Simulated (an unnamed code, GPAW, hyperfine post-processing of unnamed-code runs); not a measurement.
# Identifying a paramagnetic centre in YPO4

The database entry behind the starting cell differs from later determinations by our own check (impure mineral, about 0.2 % long), so it need not match the best structure at ambient conditions.

A crystal of YPO4 holds a paramagnetic centre. Its spectra are simulated from first-principles parameters (PBE).

Powder spectrum at 9.5 GHz, first derivative, Gaussian lines 1 mT wide from peak to peak, natural isotopes.

Extrema, weak ones left out (mT: height): 313.2: +0.96, 314.8: -0.98, 359.6: +1.00, 361.1: -0.96.

Powder spectrum at 130 GHz, first derivative, Gaussian lines 0.32 mT wide from peak to peak, natural isotopes.

Extrema, weak ones left out (mT: height): 4611.4: +0.58, 4613.7: -0.78, 4657.9: +0.69, 4658.9: -0.55, 4659.1: -0.43, 4659.7: -1.00.

ENDOR resolves, among others, these couplings (principal values, MHz): 1 × ¹H: 1282.7, 1299.1, 1302.8; 1 × ⁸⁹Y: -25.4, -19.8, -19.0; 1 × ³¹P: 5.7, 8.0, 13.1.

Q: Which defect is it, and what is its spin Hamiltonian?

The model behind the spectra: interstitial H atom, neutral cell (nearest atoms: 6 O + 1 Y at 2.02 to 2.61 Å), S = 1/2, g = 2.0033, 2.0035, 2.0043. The widest splitting, about 46 mT, comes from 1 × ¹H (I = 1/2), which makes 2 lines. Other centres could give a similar pattern.

Wall times in the study that this comes from, which may hold more runs than are used here (Y4P4HO16, 25 atoms), on shared hosts:

| program | run | level | k-mesh | cutoff | hardware | wall time |
| --- | --- | --- | --- | --- | --- | --- |
| unnamed code | relaxation of atoms | PBE, spin-polarised | 2×2×1 | 420 eV | 4 threads of Arm Neoverse V1 | 15 s |
| unnamed code | SCF | PBE, spin-polarised | 2×2×2 | 420 eV | 4 threads of Arm Neoverse V1 | 10 s |

[Hosts, paths, dates, database ids (printed as entryN), source tags and the programs' standing remarks are cut or masked in the printed files.]
